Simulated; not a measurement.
# Dielectric function and optical constants of SnTe

Aim: the dielectric function of SnTe, and the optical constants that follow from it. The cell comes from an older database entry, whose edges can differ from later determinations, mostly by under a per cent.

Program: an electronic-structure code. Level of theory: DFT, PBE, plane-wave PAW, default files, scalar-relativistic, independent-particle optical response without local fields. Results are calculated unless marked as measured.

The database entry behind the starting cell differs from later determinations by our own check (about 0.3 % short), so it need not match the best structure at ambient conditions.

## 1. Starting point

The structure is cubic, space group Fm-3m (No. 225). The conventional cell has a = 6.302 Å, b = 6.302 Å, c = 6.302 Å, α = 90.00°, β = 90.00°, γ = 90.00°. Te has 6 Sn at 3.15 Å nearest. Nearest to Sn lie 6 Te at 3.15 Å. Farther neighbours and most contacts between anions are not listed.

## 2. Ground state and bands

First the ground state: is it a metal or has it a gap?

This step: DFT, PBE, plane-wave PAW, default files, scalar-relativistic, ground state.

Contents of input.yaml:

```yaml
crystal:
  lattice:
    - [0.0, 3.15085, 3.15085]
    - [3.15085, 0.0, 3.15085]
    - [3.15085, 3.15085, 0.0]
  atoms:
    - { symbol: Te, position: [0.5, 0.5, 0.5] }
    - { symbol: Sn, position: [0.0, 0.0, 0.0] }
kpoints:
  mp_grid: { grid: [6, 6, 6] }
  band_path:
    path:
      - [[0.0, 0.0, 0.0], [0.5, 0.0, 0.5], [0.5, 0.25, 0.75], [0.375, 0.375, 0.75], [0.0, 0.0, 0.0], [0.5, 0.5, 0.5], [0.625, 0.25, 0.625], [0.5, 0.25, 0.75], [0.5, 0.5, 0.5], [0.375, 0.375, 0.75]]
      - [[0.625, 0.25, 0.625], [0.5, 0.0, 0.5]]
    npoints: 6
scf:
  occupations: { method: fermi_dirac, width: 0.05 }
  n_extra_bands: 6
hamiltonian:
  xc: pbe
  pseudopotentials: { kind: paw }
output:
  forces: true
  stress: true
  populations: true
  write_bands: true
  write_density: true
  write_potential: true
  elf: true
  volumetric_format: npy
```

Run with:

```sh
dft run input.yaml --threads 4 --pin off --max-ram 8192MiB --backend cpu --events-out ev --progress --plain --runs-dir out
```

Numbers of over 12 decimals in the logs are rounded to 6 here.

Output:

```text
scf.n_extra_bands = 6 over 15 filled bands (N_el = 30.0): the run solves 21 bands
Engine: dft, x86_64-unknown-linux-gnu
Pseudopotentials: kind: paw
Pseudopotential: Te, paw, valence charge 16, recommended cutoff 420 eV (normal), Te.paw
Pseudopotential: Sn, paw, valence charge 14, recommended cutoff 420 eV (normal), Sn.paw
Functional definition: PBE
  parameter kappa = 0.804
  parameter beta = 0.066725
  exchange = pbe_x(kappa = kappa, mu = beta*pi^2/3)
  correlation = pbe_c(beta = beta)
Crystal: 2 atoms, lattice volume = 62.562 Å³
Basis set: ecut = 420 eV, 1243 PW (Γ), exchange–correlation on 60×60×60 points (8 copies of the dense FFT grid, shifted against one another)
Bands: 21, of which v1, the nominal top of the filled ones, is band 15 counted from 1 (14 counted from 0)
Symmetry: 48 space group operations
Space group: Fm-3m (ITA 225), of the structure as read, at distance tolerance 4.0e-5 Å
k-points: 16 of 216
Non-local potential: Te, projectors of the file, l = 0: 2, l = 1: 2, l = 2: 2, l = 3: 2
Non-local potential: Sn, projectors of the file, l = 0: 2, l = 1: 2, l = 2: 2, l = 3: 2
PAW form: soft (Blöchl's): semilocal exchange-correlation on the pseudo side does not see the compensation charge
PAW one-centre angular grid: Te, 590 points (default); XC on 64 Gauss nodes
PAW one-centre angular grid: Sn, 590 points (default); XC on 64 Gauss nodes
Initial density: superposition of atomic densities (neutral atoms: chi_scale 0, normalization atom), corrected by the library's trained network
Initial wavefunctions: pseudopotential atomic-orbital guess
Functional: x = pbe(κ = 0.804, μ = 0.219515), c = pbe(β = 0.066725)
SCF iter   1: F=—  HF=-13004.726576 eV  |F-HF|=—  |Δ(HF+E_count)|=         —  Δρ=6.70e-4  dr2=3.34e-4  ethr=1.77e-3  ⟨swp⟩=6.6  Hψ=1781  notcnv=0  defer=1
preconditioner: auto → Kerker (q_TF=auto, 2.414 Å⁻¹)  [metal: Δε(μ)=0.094 eV  Ē_g=10.244 eV  σ=0.050 eV  W_gap=0.44  n_scr=14 (ndim 8)  ℏωp=14.8 eV  f_vac=0.009  D(μ)=0.30/eV (n_scr^D=0)]
SCF iter   2: F=—  HF=-13004.725077 eV  |F-HF|=—  |Δ(HF+E_count)|=   1.50e-3  Δρ=4.45e-4  dr2=1.50e-4  ethr=1.11e-6  ⟨swp⟩=2.9  Hψ=722  notcnv=0  defer=2
SCF iter   3: F=—  HF=-13004.725113 eV  |F-HF|=—  |Δ(HF+E_count)|=   3.56e-5  Δρ=2.45e-4  dr2=5.48e-5  ethr=5.02e-7  ⟨swp⟩=2.4  Hψ=478  notcnv=0  defer=2
SCF iter   4: F=—  HF=-13004.725138 eV  |F-HF|=—  |Δ(HF+E_count)|=   2.47e-5  Δρ=7.76e-5  dr2=5.16e-6  ethr=1.83e-7  ⟨swp⟩=2.4  Hψ=439  notcnv=0  defer=2
SCF iter   5: F=—  HF=-13004.725138 eV  |F-HF|=—  |Δ(HF+E_count)|=   7.90e-7  Δρ=2.78e-5  dr2=6.65e-7  ethr=1.72e-8  ⟨swp⟩=2.0  Hψ=550  notcnv=0  defer=2
SCF iter   6: F=-13004.725139 eV  HF=-13004.725139 eV  |F-HF|=2.49e-8  |Δ(HF+E_count)|=   3.93e-7  Δρ=1.29e-5  dr2=9.44e-8  ethr=3.33e-10  ⟨swp⟩=10.1  Hψ=2503  notcnv=0
SCF 1 converged in 6 iterations: F = -13004.725139 eV  dr2 = 9.44e-8
  greatest PAW one-centre occupation: 0.998 electrons in one spin orbital (limit 2), on the Te atom at site 0 (counted from 0), in its partial waves of l = 2
NSCF: frozen V_eff on 62 k-points
SCF converged after 6 iterations
Free energy (F): -13004.725139 eV
Harris-Foulkes:  -13004.725139 eV  (|F-HF|=2.49e-8)
Internal energy: -13004.722893 eV  (E = F + TS)
E sigma→0 (E₀):  -13004.724016 eV
Entropy (-TS):   -0.002246 eV (-1.123 meV/atom)
Fermi energy:    9.745471 eV
--- Per-component energies (eV) ---
  E_band       = -353.574381
  E_kinetic    = 366.175872
  E_local      = -2152.550469  (includes V_loc(G=0)·N_el)
  E_nonlocal   = -343.017488
  E_hartree    = 1353.565894
  E_xc         = -507.775500
  E_vxc        = -201.023996  (∫ρ·V_xc dr)
  E_paw        = -8795.630519  (= ΣΔE_a)
  E_vpaw       = -730.308721  (= ΣTr[D̂ρ^β])
  E_aug_tail   = -0.000158  (compensation charges beyond the density's cutoff)
  E_ewald      = -2925.490525
  E_smearing   = -0.002246  (= −TS)
  E_closure    = 0.000000  (closes the sum)
  Σ components = -13004.725139   (vs F -13004.725139, Δ=0.00e0)
--- Forces (eV/Å), atoms counted from 1 ---
  atom   1  Te     0.00000000    -0.00000000     0.00000000
  atom   2  Sn    -0.00000000     0.00000000    -0.00000000
  max |Σ_I F_I| component: 3.08e-29 eV/Å
--- Stress (GPa, compression-positive) ---
        2.291338       0.000000      -0.000000
        0.000000       2.291338      -0.000000
       -0.000000      -0.000000       2.291338
  P = ⅓ Tr σ = 2.2913 GPa (22.913 kbar)
--- Band table (eV; the first three rows and the last of 16) ---
  k-point 0: bands = [... 11 lower, 5.0040, 7.5415, 7.5415, 7.5415, 13.0367, 13.0367, 13.0367, 14.4597, ... 2 higher]
  k-point 1: bands = [... 11 lower, 3.8819, 7.5844, 7.5844, 8.2912, 11.9887, 11.9887, 12.0363, 14.4504, ... 2 higher]
  k-point 2: bands = [... 11 lower, 2.2031, 7.7393, 7.7393, 9.0869, 10.6395, 10.6395, 10.6971, 15.5649, ... 2 higher]
  k-point 15: bands = [... 11 lower, 2.4918, 4.4569, 5.3338, 7.7954, 11.7999, 13.1400, 15.0817, 15.2848, ... 2 higher]
--- Löwdin populations: 2 sites ---
  site symbol       q [e]
     0     Te     16.0613
     1     Sn     13.8750
  spilling = 0.002122 (of n_electrons = 30.000000)
```

Wall time 7 s (4 threads of Intel Xeon Platinum 8488C (Sapphire Rapids), shared host); peak memory 0.47 GiB; 4.3 s of CPU time.

In the SCF lines HF is the Harris–Foulkes energy and dr2 the Hartree energy of the density residual, in eV; the loop may stop once dr2 is under the threshold and the program's other checks hold. Hψ counts applications of the Hamiltonian.

Read-outs, printed or worked out from the files:

* free energy: -13004.7251 eV
* Fermi energy: 9.745 eV
* electrons: 30
* symmetry operations: 48
* pressure: 2.291 GPa
* volume: 62.56 Å³
* gap on the path: 0.09643 eV
* least direct gap on the path: 0.09643 eV

The gap, 0.10 eV, is so small that the occupations stay smeared, and the carriers that the smearing makes get a Drude term. The cell is left with a pressure of 2.3 GPa, as it stands unrelaxed at this level.

Electronic bands along the path, in eV, zero at the Fermi level; v1 is the highest filled band, c1 the lowest empty one:

| point | v4 | v3 | v2 | v1 | c1 | c2 | c3 | c4 |
| --- | --- | --- | --- | --- | --- | --- | --- | --- |
| Γ | -4.74 | -2.20 | -2.20 | -2.20 | 3.29 | 3.29 | 3.29 | 4.71 |
| halfway | -6.41 | -3.12 | -3.12 | -2.10 | 1.98 | 2.95 | 3.82 | 3.82 |
| X | -6.53 | -5.64 | -3.80 | -3.80 | 2.12 | 4.87 | 4.87 | 6.33 |
| halfway | -7.05 | -5.44 | -4.18 | -2.63 | 2.88 | 2.97 | 5.13 | 5.87 |
| W | -7.43 | -4.89 | -4.89 | -0.88 | 0.79 | 4.57 | 4.57 | 6.01 |
| halfway | -7.46 | -5.15 | -4.22 | -1.69 | 1.64 | 3.79 | 5.00 | 5.28 |
| K | -7.48 | -5.24 | -3.31 | -2.77 | 2.97 | 3.03 | 4.14 | 5.50 |
| halfway | -7.03 | -3.48 | -1.68 | -0.34 | 0.51 | 0.68 | 3.58 | 5.14 |
| Γ | -4.74 | -2.20 | -2.20 | -2.20 | 3.29 | 3.29 | 3.29 | 4.71 |
| halfway | -6.73 | -2.10 | -2.10 | -1.01 | 1.51 | 1.51 | 1.58 | 5.08 |
| L | -8.40 | -1.87 | -1.87 | -0.05 | 0.05 | 0.31 | 0.31 | 7.71 |
| halfway | -8.11 | -3.76 | -2.57 | -1.71 | 1.40 | 1.55 | 3.29 | 5.91 |
| U | -7.48 | -5.24 | -3.31 | -2.77 | 2.97 | 3.03 | 4.14 | 5.50 |
| halfway | -7.46 | -5.15 | -4.22 | -1.69 | 1.64 | 3.79 | 5.00 | 5.28 |
| W | -7.43 | -4.89 | -4.89 | -0.88 | 0.79 | 4.57 | 4.57 | 6.01 |
| halfway | -8.02 | -3.83 | -3.44 | -1.00 | 0.45 | 2.87 | 3.53 | 5.98 |
| L | -8.40 | -1.87 | -1.87 | -0.05 | 0.05 | 0.31 | 0.31 | 7.71 |
| halfway | -8.11 | -3.76 | -2.57 | -1.71 | 1.40 | 1.55 | 3.29 | 5.91 |
| K | -7.48 | -5.24 | -3.31 | -2.77 | 2.97 | 3.03 | 4.14 | 5.50 |
| jump to U | -7.48 | -5.24 | -3.31 | -2.77 | 2.97 | 3.03 | 4.14 | 5.50 |
| halfway | -6.88 | -5.54 | -3.68 | -3.46 | 2.52 | 4.21 | 4.44 | 6.10 |
| X | -6.53 | -5.64 | -3.80 | -3.80 | 2.12 | 4.87 | 4.87 | 6.33 |

The electronic bands as a text plot (rows in eV, shown from -8.0 to 4.7 only):

```
    4.4 |++   +++ +   + +      +++++++       ++ + +++       +  +
    3.9 |    +++   + + + + ++                  + +  +        ++
    3.4 |++++       +   +    ++++++         +   +    +     +  +
    2.9 |    +           +      ++ +          ++     +       ++
    2.3 | +   ++++++    + +         ++     + ++ +     +   + +  ++
    1.8 |    +      +  +  +           +     ++        +    ++
    1.3 |            +     ++  +      +   + +    +     + + +
    0.7 |  ++         +    ++++        ++ ++      +++  + ++
    0.2 |                               +++          +++++
   -0.3 |                    **         * *              *
   -0.9 |  **         *    **  *      **          ******
   -1.4 | *          *              **     *     *        *
   -1.9 |    *      *  *  ******** ******** **  *      *** **
   -2.5 |****           *       ***       *** *       ** ***
   -3.0 |    *     *     **    *           * ***      *   * ***
   -3.5 |     *** *     **   **             *  *     *     * ****
   -4.1 |        ***   *   **                   *   **
   -4.6 |*          ***   *       *          *   * **       *
   -5.1 | *     *   ******      ** *          *****          **
   -5.7 |  **    ***                **                         **
   -6.2 |    *                 *
   -6.7 |     ******                  *                        **
   -7.3 |           ******   **                ****          **
   -7.8 |                 ***          *     **    ***      *
         Γ       X    W  K        Γ      L     U  W     L   K|U X
```

Electrostatic potential energy in the ac plane of the conventional cell at fractional y = 0.000, with atoms of Te and Sn within 0.2 Å of it. With pseudopotentials it is smooth inside the atoms' cores, unlike the true potential.

Values in eV, 10 rows by 16 columns, each cell a mean:
```
26  1 -4  7  9  1 -4 27 35  7 -5  7  9  1 -6 18
-2  1  7 11 11 10  3 -2 -3  0  8 11 11  9  4 -2
 8  9 11 12 12 11 10  8  8  9 11 12 12 12 10  8
-3 -4  4 10 11  7 -1 -4 -4 -3  4 10 11  8 -1 -4
48 17 -7  7  9 -1 -4 30 41  8 -6  6  9 -1  0 41
35  7 -5  7  9  1 -6 18 26  1 -4  7  9  1 -4 27
-3  0  8 11 11  9  4 -2 -2  1  7 11 11 10  3 -2
 8  9 11 12 12 12 10  8  8  9 11 12 12 11 10  8
-4 -3  4 10 11  8 -1 -4 -3 -4  4 10 11  7 -1 -4
41  8 -6  6  9 -1  0 41 48 17 -7  7  9 -1 -4 30
```

Valence density in the ac plane of the conventional cell at fractional y = 0.000, with atoms of Te and Sn within 0.2 Å of it. It is the smooth field of the valence electrons, not physical close to the nuclei.

Ten even steps from '0' (0 e/Å³) to '9' (15 e/Å³), each cell a mean:
```
730000016830000015
210000001210000001
000000000000000000
000000000000000000
000000000000000000
000000000000000000
000000000000000000
420000013420000013
940000027940000028
830000015730000016
210000001210000001
000000000000000000
000000000000000000
000000000000000000
000000000000000000
000000000000000000
420000013420000013
940000028940000027
```

## 3. Spectrum

With the density converged, the vertical transitions are summed over the zone.

This step: DFT, PBE, plane-wave PAW, default files, scalar-relativistic, independent-particle optical response without local fields.

input.yaml, the sections that differ from step 2:

```yaml
kpoints:
  mp_grid: { grid: [8, 8, 8] }
scf:
  occupations: { method: fermi_dirac, width: 0.05 }
output:
  optics:
    e_range: [0, 20]
    de: 0.05
    sigma: 0.1
    drude_damping: 0.03
    nscf_kmesh: { grid: [10, 10, 10] }
    bands: { spectra_wanted_up_to: 20 }
# crystal, hamiltonian: as in step 2
```

Output:

```text
[...]
Crystal: 2 atoms, lattice volume = 62.562 Å³
Basis set: ecut = 420 eV, 1243 PW (Γ)
Bands: 19, of which v1, the nominal top of the filled ones, is band 15 counted from 1 (14 counted from 0)
Symmetry: 48 space group operations
[...]
k-points: 29 of 512
[...]
SCF iter   1: F=—  HF=-13004.724674 eV  |F-HF|=—  |Δ(HF+E_count)|=         —  Δρ=6.52e-4  dr2=2.98e-4  ethr=1.77e-3  ⟨swp⟩=6.2  Hψ=2870  notcnv=0
[...]
SCF iter  10: F=-13004.723109 eV  HF=-13004.723109 eV  |F-HF|=3.64e-12  |Δ(HF+E_count)|=  1.09e-11  Δρ=1.43e-8  dr2=1.11e-13  ethr=1.00e-12  ⟨swp⟩=3.1  Hψ=1412  notcnv=0
SCF 1 converged in 10 iterations: F = -13004.723109 eV  dr2 = 1.11e-13
[...]
NSCF: frozen V_eff on 47 k-points
output.optics: what the bands over the 51 summed would add to eps1, eps2 and the energy-loss function is held between a lower and an upper bound (6 Lanczos steps). eps1, eps2 and their loss function (loss_summed_bands) are given on every row as the summed bands alone make them. Along an axis, on a row where the two bounds hold the loss function to about 1 % of the greater of itself and 0.5 % of |1/eps|, its cell (loss_completed) is given, with the completed eps1 and eps2 that it is formed of (a cell that is left empty reads nan in the table and null in the record). The two bounds hold it so along every axis on all 400 rows up to 20.000 eV. [rest of the remark cut]
SCF converged after 10 iterations
Free energy (F): -13004.723109 eV
[...]
Internal energy: -13004.722121 eV  (E = F + TS)
E sigma→0 (E₀):  -13004.722615 eV
Entropy (-TS):   -0.000988 eV (-0.494 meV/atom)
Fermi energy:    9.749470 eV
[...]
--- Band table (eV; the first three rows and the last of 29) ---
  k-point 0: bands = [... 11 lower, 5.0084, 7.5440, 7.5440, 7.5440, 13.0400, 13.0400, 13.0400, 14.4622]
  k-point 1: bands = [... 11 lower, 4.2971, 7.5670, 7.5670, 8.0439, 12.3615, 12.3615, 12.3945, 14.3993]
  k-point 2: bands = [... 11 lower, 3.0166, 7.6501, 7.6501, 8.7393, 11.2621, 11.2621, 11.3322, 14.8279]
  k-point 28: bands = [... 11 lower, 2.3186, 4.8598, 4.8598, 8.8659, 10.5387, 14.3174, 14.3174, 15.7590]
```

The job ended after 21 s (4 threads; peak memory 1.2 GiB).

Numbers from this step:

| Item | Value |
| --- | --- |
| main peak of the optical conductivity above 1 eV, first axis | 1.576 eV |
| centre of weight of the strongest loss peak in the window | 14.80 eV |
| Drude plasma energy, first axis | 0.5135 eV |
| bands summed | 51 |
| spectra valid up to | 31.08 eV |
| program's estimate of the k-sum error in Im epsilon | 0.22 % |
| electrons in the f-sum | 23.16 |

The Im ε, any direction has structure finer than the step of the table below, so its rows give means over 1 eV, whole bins alone (the curve runs from 0.3 to 20 eV). Peaks (eV: height): 1.6: 105.

Im ε, any direction against photon energy; means over each step:

photon energy (eV), Im ε, any direction and a bar:
```
        1         60 ##############################
        2         48 ########################
        3         11 ######
        4          3 ##
        5          3 #
        6          5 ###
        7          4 ##
        8          2 #
        9          1 #
       10          1 
       11          1 
       12          1 
       13          0 
       14          0 
       15          0 
       16          0 
       17          0 
       18          0 
       19          0
```

(Continued in part 2 of 2.)

[Logs are printed without paths, hosts, clocks, repeated set-up lines and the standing remarks that a program may print on its own settings, such as how far it seeks lower states.]

[Hosts, paths, dates, database ids (printed as entryN), source tags and the programs' standing remarks are cut or masked in the printed files.]
